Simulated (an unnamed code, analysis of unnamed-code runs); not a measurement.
# MgIn2S4 (Fd-3m), nudged elastic band: V_S hop (3.8 Å) (q = 0), part 3 of 3

Wanted: path and barrier of a jump of S in MgIn2S4 (Fd-3m) at charge 0. The case: V_S hop (3.8 Å), in a cell of 56 host atoms with 1 S taken out.

unnamed code; plane-wave PAW DFT, PBEsol; nudged elastic band between two relaxed defect structures.

So far, barrier forward (eV): step 4 (nudged elastic band, charge 0) 0.747.

**5. Single point at the top of the path, PBEsol**

A single point at the top of the band gives the levels near the gap and the populations there.

This step: plane-wave PAW DFT, PBEsol; single point of a defect supercell on a structure of the PBEsol path.

File q0.top.probe/input.yaml:

```yaml
crystal:
  lattice:
    - [10.75817507, 0.0, 0.0]
    - [0.0, 10.75817507, 0.0]
    - [0.0, 0.0, 10.75817507]
  atoms:
    - { symbol: Mg, position: [-0.00260958, -0.003383, 0.50198029] }
    - { symbol: Mg, position: [0.00310585, 0.50053272, -0.00232307] }
[... 1 atom line left out ...]
    - { symbol: Mg, position: [0.50699829, 0.49671424, 0.48049519] }
[... 2 atom lines left out ...]
    - { symbol: Mg, position: [0.74333651, 0.2698151, 0.25370333] }
[... 4 atom lines left out ...]
    - { symbol: In, position: [0.62513446, 0.63800287, 0.11239762] }
    - { symbol: In, position: [0.36415758, 0.38506938, 0.13496184] }
[... 6 atom lines left out ...]
    - { symbol: In, position: [0.88606142, 0.61542317, 0.36532922] }
[... 5 atom lines left out ...]
    - { symbol: S, position: [0.38036985, 0.62294798, 0.11285596] }
[... 2 atom lines left out ...]
    - { symbol: S, position: [0.35844135, 0.36046872, 0.37271657] }
[... 6 atom lines left out ...]
    - { symbol: S, position: [0.86990036, 0.63752527, 0.12743388] }
[... 3 atom lines left out ...]
    - { symbol: S, position: [0.61693945, 0.61524991, 0.88084127] }
[... 2 atom lines left out ...]
    - { symbol: S, position: [0.89185096, 0.37765947, 0.38993339] }
[... 4 atom lines left out ...]
    - { symbol: S, position: [0.63334543, 0.86955199, 0.13511757] }
[... 5 atom lines left out ...]
    - { symbol: S, position: [0.62514615, 0.47501693, 0.27528146] }
    - { symbol: S, position: [0.61937816, 0.88085099, 0.61732468] }
basis:
  ecutwfc: 420
  xc_grid: 2
hamiltonian:
  xc: pbesol
kpoints:
  mp_grid: { grid: [1, 1, 1] }
scf:
  occupations: { method: fixed }
  max_iter: 150
output:
  forces: true
  eigenvalues: true
  eigenstates: { localisation: true }
  populations: true
  write_density: true
  write_potential: true
  volumetric_format: npy
  elf: true
checkpoint:
  write: "../q0.top.probe.run"
  compress: false
  write_wavefunctions: false
  write_every: 100000
```

The run is started by

```bash
$ dft run input.yaml --threads 4 --pin off --max-ram 7536MiB --backend cpu --events-out ev --progress --plain --runs-dir out
```

Numbers of over 12 decimals in the logs are rounded to 6 here.

The program printed:

```text
[...]
Crystal: 55 atoms, lattice volume = 1245.133 Å³
Basis set: ecut = 420 eV, 24303 PW (Γ), exchange–correlation on 144×144×144 points (8 copies of the dense FFT grid, shifted against one another)
Bands: 292, of which v1, the nominal top of the filled ones, is band 237 counted from 1 (236 counted from 0)
Symmetry: 1 space group operations
[...]
k-points: 1
[...]
SCF iter   1: F=—  HF=-131177.931011 eV  |F-HF|=—  |Δ(HF+E_count)|=         —  Δρ=5.39e-3  dr2=6.95e-1  ethr=1.77e-3  ⟨swp⟩=5.0  Hψ=1059  notcnv=0  defer=53
[...]
SCF iter   9: F=-131177.747101 eV  HF=-131177.747101 eV  |F-HF|=3.78e-9  |Δ(HF+E_count)|=   4.48e-8  Δρ=8.58e-7  dr2=2.07e-8  ethr=2.11e-11  ⟨swp⟩=27.0  Hψ=3046  notcnv=0
SCF 1 converged in 9 iterations: F = -131177.747101 eV  dr2 = 2.07e-8
[...]
SCF converged after 9 iterations
Free energy (F): -131177.747101 eV
[...]
[... 2 atoms left out ...]
  atom  29  S     -0.00517814    -0.00039985    -0.00265700
  [... 6 atoms left out ...]
  atom  36  S     -0.00145391    -0.00300281     0.00254329
  [... 6 atoms left out ...]
  atom  43  S      0.00520312     0.00276127     0.00040239
  [... 10 atoms left out ...]
  atom  54  S     -0.00045504     0.00211788    -0.00292431
  [... 1 atom left out ...]
  max |Σ_I F_I| component: 2.57e-5 eV/Å
--- Band table (eV) ---
[...]
--- Löwdin populations: 55 sites ---
  site symbol       q [e]
     0     Mg      8.6005
     1     Mg      8.6013
  [... 1 atom left out ...]
     3     Mg      8.6137
[...]
6     Mg      8.6136
[...]
11     In     12.5409
    12     In     12.5678
[...]
19     In     12.5681
[...]
25      S      6.5178
  [... 2 atoms left out ...]
    28      S      6.4667
  [... 6 atoms left out ...]
    35      S      6.5178
  [... 6 atoms left out ...]
    42      S      6.4668
  [... 10 atoms left out ...]
    53      S      6.7413
  [... 1 atom left out ...]
  spilling = 0.004272 (of n_electrons = 474.000000)
[key lines of the parts left out:]
Fermi energy:    7.128589 eV
```

Elapsed: 6.1 s, on 4 threads of Intel Xeon 6975P-C (Granite Rapids), shared host; peak memory 1.4 GiB; 22 s of CPU time.

Read from the output:

* free energy: -131177.7471 eV

States next to the filling edge at the first k-point, on the run's own zero (eigenstates.tsv). The participation number counts the atoms that a state is spread over, of 55; bands count from 0.

| spin | band | energy (eV) | occupation | participation | largest share on | share |
| --- | --- | --- | --- | --- | --- | --- |
| both | 231 | 5.623 | 2.00 | 23.2 | S26 | 0.08 |
| both | 232 | 5.651 | 2.00 | 23.1 | S46 | 0.09 |
| both | 233 | 5.699 | 2.00 | 18.3 | S25 | 0.12 |
| both | 234 | 5.716 | 2.00 | 24.4 | S38 | 0.06 |
| both | 235 | 5.804 | 2.00 | 5.7 | S54 | 0.39 |
| both | 236 | 7.129 | 2.00 | 37.9 | In24 | 0.07 |
| both | 237 | 7.443 | 0.00 | 49.8 | In20 | 0.04 |
| both | 238 | 7.466 | 0.00 | 40.1 | In13 | 0.04 |
| both | 239 | 7.649 | 0.00 | 37.1 | In11 | 0.06 |
| both | 240 | 8.388 | 0.00 | 14.0 | In24 | 0.16 |
| both | 241 | 8.468 | 0.00 | 21.5 | In20 | 0.11 |

Under PBEsol at the zone centre alone, the highest filled state is spread over 38 of 55 atoms, and the lowest empty one, 0.31 eV above it, is spread over 50 of 55 atoms.

Löwdin populations of the atoms near the centre, and their excess over far atoms of the same element, which can also hold differences between inequivalent host sites (the log counts sites from 0):

| atom | distance from the centre (Å) | electrons | excess |
| --- | --- | --- | --- |
| S54 | 0.49 | 6.741 | 0.219 |
| In12 | 1.99 | 12.541 | -0.014 |
| Mg7 | 2.86 | 8.614 | 0.011 |
| Mg4 | 2.86 | 8.614 | 0.011 |
| S26 | 3.23 | 6.518 | -0.005 |
| S36 | 3.23 | 6.518 | -0.005 |
| In13 | 3.31 | 12.568 | 0.013 |
| In20 | 3.31 | 12.568 | 0.013 |

Electrostatic potential energy in the bc plane at fractional x = 0.625, through the centre, with atoms of In and S within 0.45 Å of it. With pseudopotentials it is smooth inside the atoms' cores, unlike the true potential.

Values in eV, 13 rows by 16 columns, each cell a mean:
```
  8   0  -6   6   7  -5  -8   4   6 -10 -10   7  11  11  10   9
  6 -23 -27  -9  -2 -32 -34 -10  -1 -28 -28   1  10  11  11  10
  9  -5 -12   3   3 -17 -21  -1   7  -4  -4   7   9  10  11  11
  8  -3  -6   5   8   0  -1   8  11  10  10   8   8   5   4   9
 -1 -30 -34 -10   1 -26 -27  -1  10  11  11  10   6 -21 -26  -5
  3 -19 -24  -3   6 -13 -15   4   9  10  11  11   8 -14 -21  -1
  8   4   3   8  11  10   8   7   6   8  10  11   9   4   0   6
  2 -22 -25   0  10  11  10   8   8   9  10  10   4 -22 -32 -14
  4 -18 -22   1   9   9   2 -16  -8   9  11  10   4 -21 -31 -13
 10   9   7   7   7   8  -7 -27 -23   5   8   9   8   3   0   6
 11  11  10   9   8   9   8  -2   0 -10 -19  -4   4 -18 -20   3
 10  10  11  10  10  10  11  10   2 -28 -35 -19   1 -24 -25   0
  8   9  10  11  10   9   9   9   7  -5 -13   0   8   5   4   7
```
Columns run along b (10.8 Å; values clipped at the 3rd and 97th percentile), rows up along c (10.8 Å). Atoms in or near the plane, at fractional coordinates: In at (0.13, 0.63), In at (0.64, 0.11), In at (0.37, 0.86), In at (0.89, 0.38), S at (0.12, 0.38), S at (0.62, 0.88), S at (0.37, 0.63), S at (0.87, 0.14), S at (0.13, 0.87), S at (0.48, 0.28), S at (0.88, 0.62).

ELF in the bc plane at fractional x = 0.625, through the centre, with atoms of In and S within 0.45 Å of it. It is the smooth field of the valence electrons, not physical close to the nuclei.

Ten even steps from '0' (0.00) to '9' (0.87), each cell a mean:
```
268998642222222478997520012211
699989962222222698789841000002
799417972200022796139962000003
688527962200022698579973000002
379999842221221489999841011000
136776411233321135776311344320
112222113688873001221114788864
322112237988997300000148999997
321001238941598510000158972499
321001238964899620000158972599
212222126999998410000036999996
123333212578864110000013677652
258998620012211111110112222221
489789851000123443211122221122
598218973002578875311132310012
599569973026899997410122310012
379999951158963698520012222221
135787621279951498421112344321
101233210268987996322125799974
300000001246788852222238977897
510000001122344322000238930598
410000000111111222000237976898
200110000111100122212225899996
124554211222211233332212467752
```
Columns run along b (10.8 Å), rows up along c (10.8 Å). Atoms in or near the plane, at fractional coordinates: In at (0.13, 0.63), In at (0.64, 0.11), In at (0.37, 0.86), In at (0.89, 0.38), S at (0.12, 0.38), S at (0.62, 0.88), S at (0.37, 0.63), S at (0.87, 0.14), S at (0.13, 0.87), S at (0.48, 0.28), S at (0.88, 0.62).

Valence density in the bc plane at fractional x = 0.625, through the centre, with atoms of In and S within 0.45 Å of it. It is the smooth field of the valence electrons, not physical close to the nuclei.

Values in units of 1e0 e/Å³, 13 rows by 16 columns, each cell a mean:
```
0.2 0.5 0.6 0.3 0.2 0.6 0.8 0.2 0.3 0.8 0.8 0.3 0.1 0.0 0.0 0.0
0.3 0.9 0.7 0.8 0.5 5.0 6.9 0.9 0.6 0.9 0.9 0.5 0.1 0.0 0.0 0.0
0.2 0.6 0.8 0.4 0.3 1.8 2.4 0.4 0.2 0.6 0.6 0.2 0.1 0.0 0.0 0.0
0.1 0.5 0.7 0.2 0.2 0.5 0.6 0.2 0.1 0.1 0.1 0.1 0.1 0.3 0.4 0.2
0.5 4.6 6.8 0.9 0.5 0.9 0.9 0.5 0.1 0.0 0.0 0.0 0.3 0.9 0.8 0.7
0.3 2.1 3.0 0.5 0.3 0.8 0.9 0.4 0.1 0.0 0.0 0.0 0.2 0.8 0.9 0.6
0.2 0.4 0.5 0.2 0.1 0.1 0.1 0.1 0.0 0.0 0.0 0.0 0.1 0.3 0.5 0.2
0.5 0.9 0.9 0.5 0.1 0.0 0.1 0.2 0.1 0.1 0.0 0.0 0.2 2.4 5.7 1.3
0.4 0.9 0.9 0.5 0.1 0.1 0.4 0.8 0.7 0.2 0.0 0.0 0.2 2.3 5.5 1.2
0.1 0.2 0.2 0.1 0.1 0.1 0.7 0.7 0.9 0.4 0.1 0.1 0.1 0.4 0.5 0.2
0.1 0.0 0.0 0.0 0.0 0.1 0.2 0.5 0.5 1.0 2.1 0.5 0.4 0.9 0.9 0.4
0.1 0.0 0.0 0.0 0.0 0.0 0.0 0.1 0.2 3.5 8.5 1.7 0.5 0.9 0.9 0.5
0.1 0.1 0.1 0.0 0.0 0.0 0.0 0.0 0.1 0.7 1.3 0.4 0.2 0.3 0.3 0.2
```
Columns run along b (10.8 Å), rows up along c (10.8 Å). Atoms in or near the plane, at fractional coordinates: In at (0.13, 0.63), In at (0.64, 0.11), In at (0.37, 0.86), In at (0.89, 0.38), S at (0.12, 0.38), S at (0.62, 0.88), S at (0.37, 0.63), S at (0.87, 0.14), S at (0.13, 0.87), S at (0.48, 0.28), S at (0.88, 0.62).

The distance between the highest filled and the lowest empty level goes from 0.73 eV at the start to 0.31 eV at the top.

**6. Results**

```
barrier forward                         : 0.75 eV (in doubt, see below)
barrier backward                        : 0.75 eV
end less start                          : 0.00 eV
hop length                              : 3.71 Å
band iterations, as the log counts them : 13
```

In words: The top of the band lies 0.75 eV above the start and 0.75 eV above the end, which are alike in energy and neighbours. In at least one step between neighbouring images a covalent bond changes partner or an atom goes far. The images sample such a step coarsely, so the top may lie higher. The order of the top as a saddle was not checked for all atoms, so a bent path could be lower. What this leaves open: sampling at the zone centre alone can move energies of charged and open-shell states by tenths of an eV or more in cells of this size; spin–orbit coupling, which can matter with heavy atoms, is left out.

[Logs are printed without paths, hosts, clocks, repeated set-up lines and the standing remarks that a program may print on its own settings, such as how far it seeks lower states.]

[Hosts, paths, dates, database ids (printed as entryN), source tags and the programs' standing remarks are cut or masked in the printed files.]
